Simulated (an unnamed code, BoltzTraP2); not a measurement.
**How the level of theory moves the band edges of ZnO (zincite)**

Wanted: gap, extrema and masses of ZnO (zincite) under several levels of theory at one cell.

Main program and level: unnamed code; DFT PBE, scalar-relativistic, plane waves, PAW, in the first sound run; inputs show where later runs differ.

Experimental background.

For ZnO, wurtzite (bulk crystal), “Effect of Strain and Surface Proximity on the Acceptor Grouping in ZnO” (2023, pmc:10652265) quotes earlier work: band gap (experimental band gap quoted from earlier work) about 3.38 eV [literature gap quoted in the computational methods as the target for the +U parameters …].

This is a report of a sequence of runs, with most program output left out.

### 1. The starting structure

Symmetry: P6_3mc, No. 186, hexagonal system. Conventional cell: a = 3.249 Å, b = 3.249 Å, c = 5.206 Å, α = 90.00°, β = 90.00°, γ = 120.00°. Nearest to Zn lie 4 O at 1.97 to 1.98 Å. Nearest to O lie 4 Zn at 1.97 to 1.98 Å. Farther neighbours and most contacts between anions are not listed.

### 2. Run at the given cell

The cell keeps its given size, so that the results do not carry the functional's error in volume. The ions relax in it.

input.yaml reads:

```yaml
crystal:
  lattice:
    - [3.249308, 0.0, 0.0]
    - [-1.624654, 2.813983, 0.0]
    - [0.0, 0.0, 5.205709]
  atoms:
    - { symbol: Zn, position: [0.333333, 0.666667, 0.5] }
    - { symbol: Zn, position: [0.666667, 0.333333, 0.0] }
    - { symbol: O, position: [0.666667, 0.333333, 0.37901] }
    - { symbol: O, position: [0.333333, 0.666667, 0.87901] }
kpoints:
  mp_grid: { grid: [9, 9, 6] }
hamiltonian:
  xc: pbe
scf:
  occupations: { method: gaussian, width: 0.02 }
output:
  forces: true
  stress: true
  eigenvalues: true
  populations: true
  write_density: true
  write_potential: true
  elf: true
  volumetric_format: npy
relax:
  adjacent_minimum: "off"
  f_tol: 0.001
  max_steps: 60
```

The run is started by

```sh
dft run input.yaml --threads 4 --pin off --max-ram 9216MiB --backend cpu --events-out ev --progress --plain --runs-dir out
```

Wall time 6.2 s (4 threads of Arm Neoverse V2, shared host); peak memory 0.4 GiB.

The steps of the relaxation:

```tsv
step	energy less that of the first step (eV)	largest force component (eV/Å)
1	0.0000	0.0698
2	-0.0002	0.0563
3	-0.0007	0.0023
4	-0.0007	0.0024
5	-0.0007	0.0001
```

Forces are held to the 12 operations that the run works with; a distortion that breaks them can't arise in this run.

This step gave:

* free energy: -7773.6672 eV
* pressure: 4.901 GPa
* energy per atom: -1943.4168 eV
* volume per atom: 11.90 Å³
* VBM k: 0, 0, 0
* CBM k: 0, 0, 0
* gap on the ground-state mesh: 0.8035 eV
* direct gap on the ground-state mesh: 0.8035 eV

### 3. Effective masses

The curvature is taken from levels at small steps around each extremum, in 13 directions and at two step lengths.

input.yaml reads:

```yaml
crystal:
  lattice:
    - [3.2493078425, 0.0, 0.0]
    - [-1.6246539213, 2.8139831364, 0.0]
    - [0.0, 0.0, 5.205709]
  atoms:
    - { symbol: Zn, position: [0.3333333333, 0.6666666667, 0.4989844651] }
    - { symbol: Zn, position: [0.6666666667, 0.3333333333, -0.0010155349] }
    - { symbol: O, position: [0.6666666667, 0.3333333333, 0.3800255349] }
    - { symbol: O, position: [0.3333333333, 0.6666666667, 0.8800255349] }
kpoints:
  mp_grid: { grid: [9, 9, 6] }
hamiltonian:
  xc: pbe
scf:
  occupations: { method: gaussian, width: 0.01 }
  n_extra_bands: 10
output:
  eigenvalues: true
  eigenstates:
    kpoints:
      - [0.0, 0.0, 0.0]
      - [0.004137147, -0.002068574, 0.0]
      - [0.0, 0.003582875, 0.0]
      - [0.0, 0.0, 0.006628115]
      - [0.002925405, 0.001070772, 0.0]
      - [0.002925405, -0.003996177, 0.0]
      - [0.002925405, -0.001462702, 0.004686785]
      - [0.002925405, -0.001462702, -0.004686785]
      [... 98 more points cut here ...]
checkpoint:
  read: start.run
  write: ck
  compress: false
  write_wavefunctions: false
  write_every: 100000
```

It took 4.4 s on 4 threads; peak memory 0.37 GiB; 15 s of CPU time.

This step gave:

| Property | Result |
| --- | --- |
| free energy | -7773.6673 eV |
| gap | 0.8036 eV |
| gap on the ground-state mesh | 0.8036 eV |
| direct gap on the ground-state mesh | 0.8036 eV |
| least direct gap at the extrema | 0.8036 eV |

Principal masses from central differences at 0.008 and 0.03 1/Å; none where several bands meet, where no mass tensor could be fitted or where the gap at the point is too small for a parabola. Band extrema:

```tsv
band	point	k1	k2	k3	valleys in the zone	degeneracy	E - E_VBM (eV)	direct gap there (eV)	m1 (m_e)	m2 (m_e)	m3 (m_e)	DOS mass of one valley (m_e)	conductivity mass (m_e)	non-parabolicity (1/eV)
conduction	Γ	0	0	0	1	1	0.8036	0.8036	0.145	0.145	0.148	0.146	0.146	-
valence	Γ	0	0	0	1	2	0	0.8036	-	-	-	-	-	-
```

The refined gap is 0.804 eV, within a few meV of the value on the ground-state mesh.

### 4. Ground state, LDA

This step: DFT LDA, scalar-relativistic, plane waves, PAW (unnamed code).

input.yaml, the sections that differ from step 3:

```yaml
hamiltonian:
  xc: lda
scf:
  occupations: { method: gaussian, width: 0.01 }
output:
  forces: true
  stress: true
  eigenvalues: true
  populations: true
# crystal, kpoints: as in step 3
# checkpoint: removed
```

Elapsed: 1.5 s, on 4 threads; peak memory 0.38 GiB; 5.4 s of CPU time.

Numbers from this step:

* free energy: -7603.8862 eV
* pressure: -7.086 GPa
* energy per atom: -1900.9715 eV
* gap on the ground-state mesh: 0.7346 eV
* direct gap on the ground-state mesh: 0.7346 eV

For the gap on the ground-state mesh, step 3 gave 0.804 eV; this run, with LDA and other band count, gives 0.735 eV.

### 5. Effective masses, LDA

input.yaml, as its differences from that of step 4:

```diff
@@ -3,3 +3,3 @@
     - [3.2493078425, 0.0, 0.0]
-    - [-1.6246539213, 2.8139831364, 0.0]
+    - [-1.6246539213, 2.8139831363, 0.0]
     - [0.0, 0.0, 5.205709]
@@ -16,6 +16,21 @@
   occupations: { method: gaussian, width: 0.01 }
+  n_extra_bands: 10
 output:
-  forces: true
-  stress: true
   eigenvalues: true
-  populations: true
+  eigenstates:
+    kpoints:
+      - [0.0, 0.0, 0.0]
+      - [0.004137147, -0.002068574, 0.0]
+      - [0.0, 0.003582875, 0.0]
+      - [0.0, 0.0, 0.006628115]
+      - [0.002925405, 0.001070772, 0.0]
+      - [0.002925405, -0.003996177, 0.0]
+      - [0.002925405, -0.001462702, 0.004686785]
+      - [0.002925405, -0.001462702, -0.004686785]
+      [... 98 more points cut here ...]
+checkpoint:
+  read: start.run
+  write: ck
+  compress: false
+  write_wavefunctions: false
+  write_every: 100000
```

Elapsed: 4 s, on 4 threads; peak memory 0.36 GiB.

Numbers from this step:

| Property | Result |
| --- | --- |
| gap | 0.7346 eV |
| least direct gap at the extrema | 0.7346 eV |

Principal masses from central differences at 0.008 and 0.03 1/Å; none where several bands meet, where no mass tensor could be fitted or where the gap at the point is too small for a parabola. Band extrema:

```tsv
band	point	k1	k2	k3	valleys in the zone	degeneracy	E - E_VBM (eV)	direct gap there (eV)	m1 (m_e)	m2 (m_e)	m3 (m_e)	DOS mass of one valley (m_e)	conductivity mass (m_e)	non-parabolicity (1/eV)
conduction	Γ	0	0	0	1	1	0.7346	0.7346	0.135	0.135	0.139	0.136	0.136	-
valence	Γ	0	0	0	1	2	0	0.7346	-	-	-	-	-	-
```

The gap goes from 0.80 eV at the first level to 0.73 eV.

### 6. Self-consistent run, PBEsol

The same cell under PBEsol, so that only the level of theory changes.

This step: DFT PBEsol, scalar-relativistic, plane waves, PAW (unnamed code).

input.yaml reads:

```yaml
crystal:
  lattice:
    - [3.2493078425, 0.0, 0.0]
    - [-1.6246539213, 2.8139831364, 0.0]
    - [0.0, 0.0, 5.205709]
  atoms:
    - { symbol: Zn, position: [0.3333333333, 0.6666666667, 0.4989844651] }
    - { symbol: Zn, position: [0.6666666667, 0.3333333333, -0.0010155349] }
    - { symbol: O, position: [0.6666666667, 0.3333333333, 0.3800255349] }
    - { symbol: O, position: [0.3333333333, 0.6666666667, 0.8800255349] }
kpoints:
  mp_grid: { grid: [9, 9, 6] }
hamiltonian:
  xc: pbesol
scf:
  occupations: { method: gaussian, width: 0.01 }
output:
  forces: true
  stress: true
  eigenvalues: true
  populations: true
```

Elapsed: 1.5 s, on 4 threads; peak memory 0.39 GiB.

Numbers from this step:

```yaml
free_energy: -7684.2551 eV
pressure: -1.463 GPa
energy_per_atom: -1921.0638 eV
gap_on_the_ground_state_mesh: 0.6992 eV
direct_gap_on_the_ground_state_mesh: 0.6992 eV
```

Against step 4 (now PBEsol), the gap on the ground-state mesh goes from 0.735 to 0.699 eV and the pressure goes from -7.09 GPa to -1.46 GPa.

### 7. Curvature at the band edges, PBEsol

The geometry of step 5 again, with the functional changed.

input.yaml, as its differences from that of step 6:

```diff
@@ -3,3 +3,3 @@
     - [3.2493078425, 0.0, 0.0]
-    - [-1.6246539213, 2.8139831364, 0.0]
+    - [-1.6246539213, 2.8139831363, 0.0]
     - [0.0, 0.0, 5.205709]
@@ -16,6 +16,21 @@
   occupations: { method: gaussian, width: 0.01 }
+  n_extra_bands: 10
 output:
-  forces: true
-  stress: true
   eigenvalues: true
-  populations: true
+  eigenstates:
+    kpoints:
+      - [0.0, 0.0, 0.0]
+      - [0.004137147, -0.002068574, 0.0]
+      - [0.0, 0.003582875, 0.0]
+      - [0.0, 0.0, 0.006628115]
+      - [0.002925405, 0.001070772, 0.0]
+      - [0.002925405, -0.003996177, 0.0]
+      - [0.002925405, -0.001462702, 0.004686785]
+      - [0.002925405, -0.001462702, -0.004686785]
+      [... 98 more points cut here ...]
+checkpoint:
+  read: start.run
+  write: ck
+  compress: false
+  write_wavefunctions: false
+  write_every: 100000
```

Total energies of two functionals don't compare.

Run time: 4 s. Hardware: 4 threads; peak memory 0.37 GiB; 15 s of CPU time.

This step gave:

| Item | Value |
| --- | --- |
| free energy | -7684.2552 eV |
| gap | 0.6992 eV |
| least direct gap at the extrema | 0.6992 eV |

Principal masses from central differences at 0.008 and 0.03 1/Å; none where several bands meet, where no mass tensor could be fitted or where the gap at the point is too small for a parabola. Band extrema:

```tsv
band	point	k1	k2	k3	valleys in the zone	degeneracy	E - E_VBM (eV)	direct gap there (eV)	m1 (m_e)	m2 (m_e)	m3 (m_e)	DOS mass of one valley (m_e)	conductivity mass (m_e)	non-parabolicity (1/eV)
conduction	Γ	0	0	0	1	1	0.6992	0.6992	0.13	0.13	0.134	0.131	0.131	-
valence	Γ	0	0	0	1	2	0	0.6992	-	-	-	-	-	-
```

The gap goes from 0.80 eV at the first level to 0.70 eV.

### 8. Self-consistent run, r2SCAN

The same cell under r2SCAN, with the cutoff that its files recommend.

This step: DFT r2SCAN, scalar-relativistic, plane waves, PAW (unnamed code).

input.yaml reads:

```yaml
crystal:
  lattice:
    - [3.2493078425, 0.0, 0.0]
    - [-1.6246539213, 2.8139831364, 0.0]
    - [0.0, 0.0, 5.205709]
  atoms:
    - { symbol: Zn, position: [0.3333333333, 0.6666666667, 0.4989844651] }
    - { symbol: Zn, position: [0.6666666667, 0.3333333333, -0.0010155349] }
    - { symbol: O, position: [0.6666666667, 0.3333333333, 0.3800255349] }
    - { symbol: O, position: [0.3333333333, 0.6666666667, 0.8800255349] }
kpoints:
  mp_grid: { grid: [9, 9, 6] }
hamiltonian:
  xc: r2scan
scf:
  occupations: { method: gaussian, width: 0.01 }
output:
  forces: true
  stress: true
  eigenvalues: true
  populations: true
```

Elapsed: 3.6 s, on 4 threads; peak memory 0.48 GiB; 14 s of CPU time.

Numbers from this step:

```
free energy                         : -7789.8513 eV
pressure                            : -1.133 GPa
energy per atom                     : -1947.4628 eV
gap on the ground-state mesh        : 1.233 eV
direct gap on the ground-state mesh : 1.233 eV
```

Against step 6 (now r2SCAN and cutoff 500 eV), the gap on the ground-state mesh goes from 0.699 to 1.23 eV and the pressure goes from -1.46 GPa to -1.13 GPa. The first move goes the expected way: in the generalised Kohn-Sham scheme the meta-GGA's τ-dependent potential widens gaps.

### 9. Curvature at the band edges, r2SCAN

Against step 7, at the same geometry, the functional and the cutoff change.

input.yaml, as its differences from that of step 8:

```diff
@@ -3,3 +3,3 @@
     - [3.2493078425, 0.0, 0.0]
-    - [-1.6246539213, 2.8139831364, 0.0]
+    - [-1.6246539213, 2.8139831363, 0.0]
     - [0.0, 0.0, 5.205709]
@@ -16,6 +16,21 @@
   occupations: { method: gaussian, width: 0.01 }
+  n_extra_bands: 10
 output:
-  forces: true
-  stress: true
   eigenvalues: true
-  populations: true
+  eigenstates:
+    kpoints:
+      - [0.0, 0.0, 0.0]
+      - [0.004137147, -0.002068574, 0.0]
+      - [0.0, 0.003582875, 0.0]
+      - [0.0, 0.0, 0.006628115]
+      - [0.002925405, 0.001070772, 0.0]
+      - [0.002925405, -0.003996177, 0.0]
+      - [0.002925405, -0.001462702, 0.004686785]
+      - [0.002925405, -0.001462702, -0.004686785]
+      [... 98 more points cut here ...]
+checkpoint:
+  read: start.run
+  write: ck
+  compress: false
+  write_wavefunctions: false
+  write_every: 100000
```

The cutoff isn't typed and follows the default for these files.

The job ended after 7 s (4 threads; peak memory 0.47 GiB; 27 s of CPU time).

Numbers from this step:

* gap: 1.233 eV
* least direct gap at the extrema: 1.233 eV

Principal masses from central differences at 0.008 and 0.03 1/Å; none where several bands meet, where no mass tensor could be fitted or where the gap at the point is too small for a parabola. Band extrema:

```tsv
band	point	k1	k2	k3	valleys in the zone	degeneracy	E - E_VBM (eV)	direct gap there (eV)	m1 (m_e)	m2 (m_e)	m3 (m_e)	DOS mass of one valley (m_e)	conductivity mass (m_e)	non-parabolicity (1/eV)
conduction	Γ	0	0	0	1	1	1.233	1.233	0.186	0.186	0.186	0.186	0.186	-
valence	Γ	0	0	0	1	2	0	1.233	-	-	-	-	-	-
```

The gap goes from 0.80 eV at the first level to 1.23 eV.

### 10. Ground state, PBE with spin–orbit coupling

This step: DFT PBE, spin-orbit coupling, plane waves, PAW (unnamed code).

input.yaml reads:

```yaml
crystal:
  lattice:
    - [3.2493078425, 0.0, 0.0]
    - [-1.6246539213, 2.8139831364, 0.0]
    - [0.0, 0.0, 5.205709]
  atoms:
    - { symbol: Zn, position: [0.3333333333, 0.6666666667, 0.4989844651] }
    - { symbol: Zn, position: [0.6666666667, 0.3333333333, -0.0010155349] }
    - { symbol: O, position: [0.6666666667, 0.3333333333, 0.3800255349] }
    - { symbol: O, position: [0.3333333333, 0.6666666667, 0.8800255349] }
kpoints:
  mp_grid: { grid: [9, 9, 6] }
hamiltonian:
  xc: pbe
  pseudopotentials: { kind: paw_fr }
scf:
  occupations: { method: gaussian, width: 0.01 }
output:
  forces: true
  stress: true
  eigenvalues: true
  populations: true
magnetization:
  noncollinear: true
  spin_orbit: true
```

Run time: 8.4 s. Hardware: 4 threads; peak memory 0.6 GiB; 32 s of CPU time.

This step gave:

```yaml
free_energy: -7773.8039 eV
pressure: 4.887 GPa
energy_per_atom: -1943.4510 eV
gap_on_the_ground_state_mesh: 0.7841 eV
direct_gap_on_the_ground_state_mesh: 0.7841 eV
```

For the gap on the ground-state mesh, step 4 gave 0.735 eV; this run, with PBE spin-orbit, gives 0.784 eV.

### 11. Effective masses, PBE with spin–orbit coupling

input.yaml, as its differences from that of step 10:

```diff
@@ -3,3 +3,3 @@
     - [3.2493078425, 0.0, 0.0]
-    - [-1.6246539213, 2.8139831364, 0.0]
+    - [-1.6246539213, 2.8139831363, 0.0]
     - [0.0, 0.0, 5.205709]
@@ -17,7 +17,16 @@
   occupations: { method: gaussian, width: 0.01 }
+  n_extra_bands: 20
 output:
-  forces: true
-  stress: true
   eigenvalues: true
-  populations: true
+  eigenstates:
+    kpoints:
+      - [0.0, 0.0, 0.0]
+      - [0.004137147, -0.002068574, 0.0]
+      - [0.0, 0.003582875, 0.0]
+      - [0.0, 0.0, 0.006628115]
+      - [0.002925405, 0.001070772, 0.0]
+      - [0.002925405, -0.003996177, 0.0]
+      - [0.002925405, -0.001462702, 0.004686785]
+      - [0.002925405, -0.001462702, -0.004686785]
+      [... 98 more points cut here ...]
 magnetization:
@@ -25 +34,7 @@
   spin_orbit: true
+checkpoint:
+  read: start.run
+  write: ck
+  compress: false
+  write_wavefunctions: false
+  write_every: 100000
```

The job ended after 25 s (4 threads; peak memory 0.63 GiB; 1.7 min of CPU time).

Numbers from this step:

```yaml
gap: 0.7841 eV
valence_splittings: 0.0327, 0.1079 eV below the top, at the valence-band maximum
least_direct_gap_at_the_extrema: 0.7841 eV
```

(Continued in part 2 of 2.)

[Launcher and loader lines and one remark on files are left out of these logs.]

[Logs are printed without paths, hosts, clocks, repeated set-up lines and the standing remarks that a program may print on its own settings, such as how far it seeks lower states.]

[Hosts, paths, dates, database ids (printed as entryN), source tags and the programs' standing remarks are cut or masked in the printed files.]
